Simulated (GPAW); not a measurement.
Consider ZnGeP2 (I-42d).

```xyz
8
Lattice="-2.7300 2.7300 5.3800 2.7300 -2.7300 5.3800 2.7300 2.7300 -5.3800" Properties=species:S:1:pos:R:3 pbc="T T T"
Ge    2.7300    0.0000    2.6900
Ge    0.0000    0.0000    5.3800
Zn    0.0000    2.7300    2.6900
Zn    0.0000    0.0000    0.0000
P     1.3650   -1.2886    4.0350
P     1.2886    1.3650    6.7250
P     1.3650    4.0186   -1.3450
P     1.4414    1.3650    1.3450
```

Absorber: atom 5, with 2 Ge at 2.31 Å and 2 Zn at 2.40 Å (distorted tetrahedral, site symmetry 2). Method: GPAW, LDA, full core hole (charged cell), 16-atom cell with 6.6 Å between holes, 3×3×2 k points, dipole transitions, Gaussian full width 0.9 eV up to 4 eV, rising linearly to 3.5 eV at 25 eV.

The database entry behind the starting cell differs from later determinations by our own check (c about 0.5 % long), so it need not match the best structure at ambient conditions.

**Question.** Where do the maxima of the P K edge fall?

Main maxima up to 24 eV above the zero (height): 1.0 eV (1.77), 3.7 eV (2.00), 6.7 eV (1.21), 9.7 eV (1.07) and 14.0 eV (0.83). A K edge sees empty p states on the absorber. The total-energy difference plus the lowest empty eigenvalue puts the zero at 2146.78 eV. One term is added: -15.84 eV, since the hole is spin-paired here and a spin-polarised one costs that much less in the free atom (computed apart). The photon energy is then 2130.94 eV. The functional and the charged cell's background leave an error in such absolute values: in the free atom LDA prices this hole 8.5 eV below PBE (computed apart), and PBE is itself good to a few eV.

The P K spectrum (energy from the lowest empty level; intensity scaled to a mean of 1 over the first 20 eV; polarised curves are means over the symmetry-equivalent atoms):

```
E (eV)  isotropic  ε ⊥ c  ε ∥ c
  -2.0       0.00   0.00   0.00
  -1.4       0.00   0.00   0.00
  -0.8       0.00   0.00   0.00
  -0.2       0.11   0.09   0.14
   0.4       0.95   0.78   1.28
   1.0       1.77   1.74   1.82
   1.6       1.17   1.22   1.07
   2.2       0.86   0.83   0.92
   2.8       1.38   1.42   1.30
   3.4       1.91   1.94   1.86
   4.0       1.86   1.84   1.91
   4.6       1.27   1.33   1.15
   5.2       1.08   1.15   0.95
   5.8       1.02   1.06   0.96
   6.4       1.16   1.15   1.18
   7.0       1.18   1.13   1.29
   7.6       0.98   0.94   1.06
   8.2       0.88   0.86   0.92
   8.8       0.94   0.94   0.92
   9.4       1.05   1.06   1.03
  10.0       1.04   1.04   1.04
  10.6       0.92   0.94   0.90
  11.2       0.83   0.86   0.76
  11.8       0.78   0.81   0.71
  12.4       0.77   0.78   0.75
  13.0       0.79   0.76   0.86
  13.6       0.82   0.77   0.93
  14.2       0.83   0.78   0.91
  14.8       0.81   0.81   0.82
  15.4       0.81   0.84   0.76
  16.0       0.82   0.86   0.75
  16.6       0.83   0.85   0.78
  17.2       0.80   0.81   0.78
  17.8       0.75   0.76   0.74
  18.4       0.70   0.71   0.69
  19.0       0.67   0.68   0.67
  19.6       0.66   0.66   0.67
  20.2       0.67   0.66   0.69
  20.8       0.66   0.65   0.70
  21.4       0.65   0.63   0.70
  22.0       0.63   0.61   0.68
  22.6       0.62   0.60   0.65
  23.2       0.62   0.61   0.64
  23.8       0.64   0.64   0.64
  24.4       0.68   0.69   0.66
  25.0       0.75   0.76   0.71
  25.6       0.82   0.84   0.77
  26.2       0.89   0.91   0.84
  26.8       0.94   0.96   0.90
  27.4       0.97   0.98   0.94
  28.0       0.97   0.97   0.95
  28.6       0.94   0.94   0.93
  29.2       0.89   0.88   0.90
  29.8       0.83   0.81   0.85
  30.4       0.76   0.74   0.80
```

The mesh is coarse (0.41 Å⁻¹ between points), so small maxima may be mesh ripples. The structure is a published determination, not relaxed.

What the underlying runs cost (GPAW, LDA, ZnGeP2, cutoff 430 eV), all on 4 MPI ranks of Arm Neoverse V2, shared host:

| run | atoms | k-mesh | spectrum's k-mesh | empty bands | core hole | wall time |
| --- | --- | --- | --- | --- | --- | --- |
| SCF | 8 | 5×5×5 | – | – | – | 34 s |
| core-level spectrum | 16 | 2×2×2 | 3×3×2 | 193 | FCH | 2.5 min |

[Banner, clock and machine lines of the logs are left out without a mark of their own.]

[Logs are printed without paths, hosts, clocks, repeated set-up lines and the standing remarks that a program may print on its own settings, such as how far it seeks lower states.]

[Hosts, paths, dates, database ids (printed as entryN), source tags and the programs' standing remarks are cut or masked in the printed files.]

[Lists of maxima count a maximum above −3 eV only where it reaches 4 % of the highest in the window and stands out from its surroundings by 2 % of it (1.5 % where it reaches 55 %); shoulders and weaker maxima are passed over, and of the rest the first, up to two pre-edge ones and the few strongest are named.]
